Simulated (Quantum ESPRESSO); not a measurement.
## BP (F-43m): zone-centre phonons

Aim: the zone-centre modes of BP (F-43m).

Program: Quantum ESPRESSO 7.5. Level of theory: DFT LDA, scalar-relativistic, plane waves, JTH PAW pseudopotentials. Results are calculated unless marked as measured.

Experimental background.

“Thermal expansion coefficients of high thermal conducting BAs and BP materials” (2019, arxiv:1906.04101) reports for BP, zinc blende, by single-crystal XRD (Mo K-alpha) (metal-flux-grown single crystal, 100 K): lattice constant a (cubic a at 100 K) 4.5383 ± 0.0008 Å.

For BP, zinc blende (synthetic BP; powder or crystal not specified, 300 K), “Boron phosphide under pressure: in situ study by Raman scattering and X-ray diffraction” (2015, arxiv:1505.05714) gives, by Raman scattering, 514.5 nm, backscattering: Raman mode (TO at Gamma (T2), ambient spectrum) 794 cm⁻¹ [very weak band; the pressure fit in the same paper quotes about 797 cm-1].

## (1) Set-up

Symmetry: F-43m, No. 216, cubic system. Conventional cell: a = 4.538 Å, b = 4.538 Å, c = 4.538 Å, α = 90.00°, β = 90.00°, γ = 90.00°. Nearest to B lie 4 P at 1.97 Å. Nearest to P lie 4 B at 1.97 Å. Farther neighbours are not listed.

## (2) A probe with smearing

Before anything dear is run, a loose run with smearing shows whether this is a metal and how far the cell is from rest.

probe.in

```
&control
   calculation = 'scf'
   prefix = 'x'
   outdir = './tmp'
   pseudo_dir = './pseudo'
   tprnfor = .true.
   tstress = .true.
   verbosity = 'high'
/
&system
   ibrav = 2
   celldm(1) = 8.57557715
   nat = 2
   ntyp = 2
   ecutwfc = 50.0
   ecutrho = 400.0
   occupations = 'smearing'
   smearing = 'gaussian'
   degauss = 0.01
/
&electrons
   conv_thr = 1.0d-07
   mixing_beta = 0.7
   electron_maxstep = 100
/
ATOMIC_SPECIES
 B      10.8100  B.upf
 P      30.9738  P.upf
ATOMIC_POSITIONS crystal
 B      0.000000000   0.000000000   0.000000000
 P      0.250000000   0.250000000   0.250000000
K_POINTS automatic
 6 6 6 0 0 0
```

On the command line:

```bash
> OMP_NUM_THREADS=1 mpirun -n 4 pw.x -nk 4 -in probe.in > probe.out
```

What it wrote:

```text
[banners, grids, parts of the stress and lines that vanish by symmetry left out]
Program PWSCF v.7.5
     file B.upf: wavefunction(s)  2S 0S 2P 0P renormalized
     file P.upf: wavefunction(s)  0S 0P renormalized
[...]
kinetic-energy cutoff     =      50.0000  Ry
     charge density cutoff     =     400.0000  Ry
     scf convergence threshold =      1.0E-07
[...]
Exchange-correlation= SLA PW NOGX NOGC
                           (   1   4   0   0   0   0   0)
[...]
24 Sym. Ops. (no inversion) found
[...]
(     0          1          0      )
                  (     0          0          1      )
[...]
(  0.0000000  1.0000000  0.0000000 )
                  (  0.0000000  0.0000000  1.0000000 )
[...]
(     1          0         -1      )
                  (     0          0         -1      )
[...]
(  0.0000000  1.0000000  0.0000000 )
[...]
(    -1          0          1      )
                  (    -1          0          0      )
[...]
(  0.0000000  0.0000000  1.0000000 )
                  (  0.0000000 -1.0000000  0.0000000 )
[...]
number of k points=    16  Gaussian smearing, width (Ry)=  0.0100
[...]
End of self-consistent calculation
[...]
the Fermi energy is     9.6572 ev
!    total energy              =     -64.30138641 Ry
[...]
convergence has been achieved in   6 iterations
[...]
atom    1 type  1   force =    -0.00000000   -0.00000000    0.00000000
     atom    2 type  2   force =     0.00000000    0.00000000   -0.00000000
[...]
Total force =     0.000000     Total SCF correction =     0.000000
[...]
total   stress  (Ry/bohr**3)                   (kbar)     P=      -52.36
[...]
XML data file, charge density, pseudopotentials, collected wavefunctions

   JOB DONE.
```

The job ended after 1.6 s (4 MPI ranks of Arm Neoverse V1, shared host; 6 s of CPU time).

Read from the output:

* volume per atom: 11.68 Å³
* pressure: -5.236 GPa
* gap on the k-mesh: 1.299 eV

A gap of 1.3 eV opens on this mesh, so the crystal is taken as an insulator; the start stands at -5.2 GPa.

## (3) Relaxing the cell and atoms

The relaxation runs at a cutoff a fifth above that of the response, since stress converges more slowly with the basis than frequencies do. Forces and stress are brought to rest with tight thresholds.

relax.in

```
&control
   calculation = 'vc-relax'
   prefix = 'x'
   outdir = './tmp'
   pseudo_dir = './pseudo'
   tprnfor = .true.
   tstress = .true.
   forc_conv_thr = 2.0d-05
   etot_conv_thr = 1.0d-07
   nstep = 40
/
&system
   ibrav = 2
   celldm(1) = 8.57557715
   nat = 2
   ntyp = 2
   ecutwfc = 60
   ecutrho = 480.0
   occupations = 'fixed'
   nbnd = 6
/
&electrons
   conv_thr = 1.0d-11
   mixing_beta = 0.7
   electron_maxstep = 100
/
&ions
/
&cell
   press_conv_thr = 0.2
/
ATOMIC_SPECIES
 B      10.8100  B.upf
 P      30.9738  P.upf
ATOMIC_POSITIONS crystal
 B      0.000000000   0.000000000   0.000000000
 P      0.250000000   0.250000000   0.250000000
K_POINTS automatic
 10 10 10 0 0 0
```

On the command line:

```bash
> OMP_NUM_THREADS=1 mpirun -n 4 pw.x -nk 4 -in relax.in > relax.out
```

What it wrote:

```text
[banners, grids, parts of the stress and lines that vanish by symmetry left out]
[banner, memory and clock lines left out]
Program PWSCF v.7.5

[...]
kinetic-energy cutoff     =      60.0000  Ry
     charge density cutoff     =     480.0000  Ry
     scf convergence threshold =      1.0E-11
[...]
energy convergence thresh.=      1.0E-07
     force convergence thresh. =      2.0E-05
     press convergence thresh. =      2.0E-01
     Exchange-correlation= SLA PW NOGX NOGC
                           (   1   4   0   0   0   0   0)
[...]
24 Sym. Ops. (no inversion) found
[...]
number of k points=    47
[...]
End of self-consistent calculation
[...]
highest occupied, lowest unoccupied level (ev):     9.0334   10.2213
!    total energy              =     -64.30276354 Ry
[...]
convergence has been achieved in   9 iterations
[...]
atom    1 type  1   force =     0.00000000    0.00000000    0.00000000
     atom    2 type  2   force =     0.00000000    0.00000000    0.00000000
     Total force =     0.000000     Total SCF correction =     0.000000
[...]
total   stress  (Ry/bohr**3)                   (kbar)     P=      -53.30
[...]
number of bfgs steps    =   0
[...]
CELL_PARAMETERS (alat=  8.57557715)
[...]
ATOMIC_POSITIONS (crystal)
B                0.0000000000        0.0000000000        0.0000000000
P                0.2500000000        0.2500000000        0.2500000000
[...]
New effective cutoffs (rho, wfc):  487.10   61.10
[...]
End of self-consistent calculation
[...]
highest occupied, lowest unoccupied level (ev):     9.4065   10.5629
!    total energy              =     -64.30366948 Ry
[...]
convergence has been achieved in   7 iterations
[...]
atom    1 type  1   force =    -0.00000000   -0.00000000   -0.00000000
     atom    2 type  2   force =     0.00000000    0.00000000    0.00000000
     Total force =     0.000000     Total SCF correction =     0.000000
[...]
total   stress  (Ry/bohr**3)                   (kbar)     P=       -8.50
[...]
number of bfgs steps    =   1
[...]
CELL_PARAMETERS (alat=  8.57557715)
[...]
ATOMIC_POSITIONS (crystal)
B               -0.0000000000       -0.0000000000        0.0000000000
P                0.2500000000        0.2500000000        0.2500000000
[...]
New effective cutoffs (rho, wfc):  488.75   61.31
[...]
End of self-consistent calculation
[...]
highest occupied, lowest unoccupied level (ev):     9.4769   10.6273
!    total energy              =     -64.30369105 Ry
[...]
convergence has been achieved in   8 iterations
[...]
atom    1 type  1   force =    -0.00000000   -0.00000000   -0.00000000
     atom    2 type  2   force =     0.00000000    0.00000000   -0.00000000
     Total force =     0.000000     Total SCF correction =     0.000000
[...]
total   stress  (Ry/bohr**3)                   (kbar)     P=        0.39
[...]
number of bfgs steps    =   2
[...]
CELL_PARAMETERS (alat=  8.57557715)
[...]
ATOMIC_POSITIONS (crystal)
B                0.0000000000       -0.0000000000        0.0000000000
P                0.2500000000        0.2500000000        0.2500000000
[...]
New effective cutoffs (rho, wfc):  488.68   61.30
[...]
End of self-consistent calculation
[...]
highest occupied, lowest unoccupied level (ev):     9.4738   10.6245
!    total energy              =     -64.30369109 Ry
[...]
convergence has been achieved in   6 iterations
[...]
atom    1 type  1   force =    -0.00000000   -0.00000000   -0.00000000
     atom    2 type  2   force =     0.00000000    0.00000000    0.00000000
     Total force =     0.000000     Total SCF correction =     0.000000
[...]
total   stress  (Ry/bohr**3)                   (kbar)     P=       -0.00
[...]
bfgs converged in   4 scf cycles and   3 bfgs steps
[...]
End of BFGS Geometry Optimization
     Final enthalpy           =     -64.3036910908 Ry
     File ./tmp/x.bfgs deleted, as requested
[...]
CELL_PARAMETERS (alat=  8.57557715)
[...]
ATOMIC_POSITIONS (crystal)
B                0.0000000000       -0.0000000000        0.0000000000
P                0.2500000000        0.2500000000        0.2500000000
[...]
Final scf calculation at the relaxed structure.
[...]
kinetic-energy cutoff     =      60.0000  Ry
     charge density cutoff     =     480.0000  Ry
     scf convergence threshold =      1.0E-13
[...]
press convergence thresh. =      2.0E-01
     Exchange-correlation= SLA PW NOGX NOGC
                           (   1   4   0   0   0   0   0)
[...]
24 Sym. Ops. (no inversion) found
[...]
number of k points=    47
[...]
c_bands:  1 eigenvalues not converged
[...]
c_bands:  1 eigenvalues not converged
[...]
End of self-consistent calculation
[...]
highest occupied, lowest unoccupied level (ev):     9.4738   10.6245
!    total energy              =     -64.30368378 Ry
[...]
convergence has been achieved in  10 iterations
[...]
atom    1 type  1   force =    -0.00000000    0.00000000   -0.00000000
     atom    2 type  2   force =     0.00000000   -0.00000000    0.00000000
     Total force =     0.000000     Total SCF correction =     0.000000
[...]
total   stress  (Ry/bohr**3)                   (kbar)     P=       -0.02
[...]
XML data file, charge density, pseudopotentials, collected wavefunctions
```

Wall time 9.7 s (4 MPI ranks); 38 s of CPU time.

Relaxation path:

```tsv
step	energy less that of the first step (eV)	largest force (eV/Å)	pressure (GPa)	volume (Å³)
1	0.0000	0.0000	-5.33	23.36
2	-0.0123	0.0000	-0.85	22.73
3	-0.0126	0.0000	0.04	22.62
4	-0.0126	0.0000	0.00	22.62
5	-0.0125	0.0000	0.00	22.62
```

```tsv
conventional cell, symmetrised	before	after	change
a (Å)	4.538	4.490	-1.1 %
b (Å)	4.538	4.490	-1.1 %
c (Å)	4.538	4.490	-1.1 %
volume (Å³/atom)	11.68	11.31	-3.2 %
```

Final coordinates:

```cif
data_structure
_symmetry_space_group_name_H-M 'P 1'
_symmetry_Int_Tables_number 1
_cell_length_a 3.1746
_cell_length_b 3.1746
_cell_length_c 3.1746
_cell_angle_alpha 60.000
_cell_angle_beta 60.000
_cell_angle_gamma 60.000
_cell_volume 22.62
loop_
_atom_site_label
_atom_site_type_symbol
_atom_site_fract_x
_atom_site_fract_y
_atom_site_fract_z
_atom_site_occupancy
B1 B 0.00000 0.00000 0.00000 1
P2 P 0.25000 0.25000 0.25000 1
```

The last row of the table of steps is pw.x's closing run on a basis chosen anew for the final cell, so its energy can jump.

This step gave:

- volume per atom: 11.31 Å³
- pressure: -0.002 GPa
- gap on the k-mesh: 1.151 eV

The volume changes by -3.2 % from the cell with which this run began.

## (4) Ground state

The response is built on this ground state, so it is converged far tighter than an energy would need. With a gap, occupations are fixed, which also allows the response to an electric field.

scf.in

```
&control
   calculation = 'scf'
   prefix = 'x'
   outdir = './tmp'
   pseudo_dir = './pseudo'
   tprnfor = .true.
   tstress = .true.
/
&system
   ibrav = 2
   celldm(1) = 8.48412445
   nat = 2
   ntyp = 2
   ecutwfc = 50.0
   ecutrho = 400.0
   occupations = 'fixed'
   nbnd = 6
/
&electrons
   conv_thr = 1.0d-12
   mixing_beta = 0.7
   electron_maxstep = 100
/
ATOMIC_SPECIES
 B      10.8100  B.upf
 P      30.9738  P.upf
ATOMIC_POSITIONS crystal
 B      0.000000000   0.000000000   0.000000000
 P      0.250000000   0.250000000   0.250000000
K_POINTS automatic
 12 12 12 0 0 0
```

On the command line:

```bash
> OMP_NUM_THREADS=1 mpirun -n 4 pw.x -nk 4 -in scf.in > scf.out
```

What it wrote:

```text
[banners, grids, parts of the stress and lines that vanish by symmetry left out]
[banner, memory and clock lines left out]
Program PWSCF v.7.5

[...]
kinetic-energy cutoff     =      50.0000  Ry
     charge density cutoff     =     400.0000  Ry
     scf convergence threshold =      1.0E-12
[...]
Exchange-correlation= SLA PW NOGX NOGC
                           (   1   4   0   0   0   0   0)
[...]
24 Sym. Ops. (no inversion) found
[...]
number of k points=    72
[...]
End of self-consistent calculation
[...]
highest occupied, lowest unoccupied level (ev):     9.4739   10.6189
!    total energy              =     -64.30359964 Ry
[...]
convergence has been achieved in  10 iterations
[...]
atom    1 type  1   force =     0.00000000    0.00000000    0.00000000
     atom    2 type  2   force =     0.00000000    0.00000000    0.00000000
     Total force =     0.000000     Total SCF correction =     0.000000
[...]
total   stress  (Ry/bohr**3)                   (kbar)     P=       -0.33
[...]
XML data file, charge density, pseudopotentials, collected wavefunctions
```

It took 3.4 s on 4 MPI ranks.

Read from the output:

| Property | Result |
| --- | --- |
| pressure | -0.033 GPa |
| gap on the k-mesh | 1.145 eV |

The cell stands at -0.033 GPa, close enough for phonons.

[end of part 1 of 2]

[Host names and launcher messages were left out of these logs when they were recorded.]

[Logs are printed without paths, hosts, clocks, repeated set-up lines and the standing remarks that a program may print on its own settings, such as how far it seeks lower states.]

[Hosts, paths, dates, database ids (printed as entryN), source tags and the programs' standing remarks are cut or masked in the printed files.]
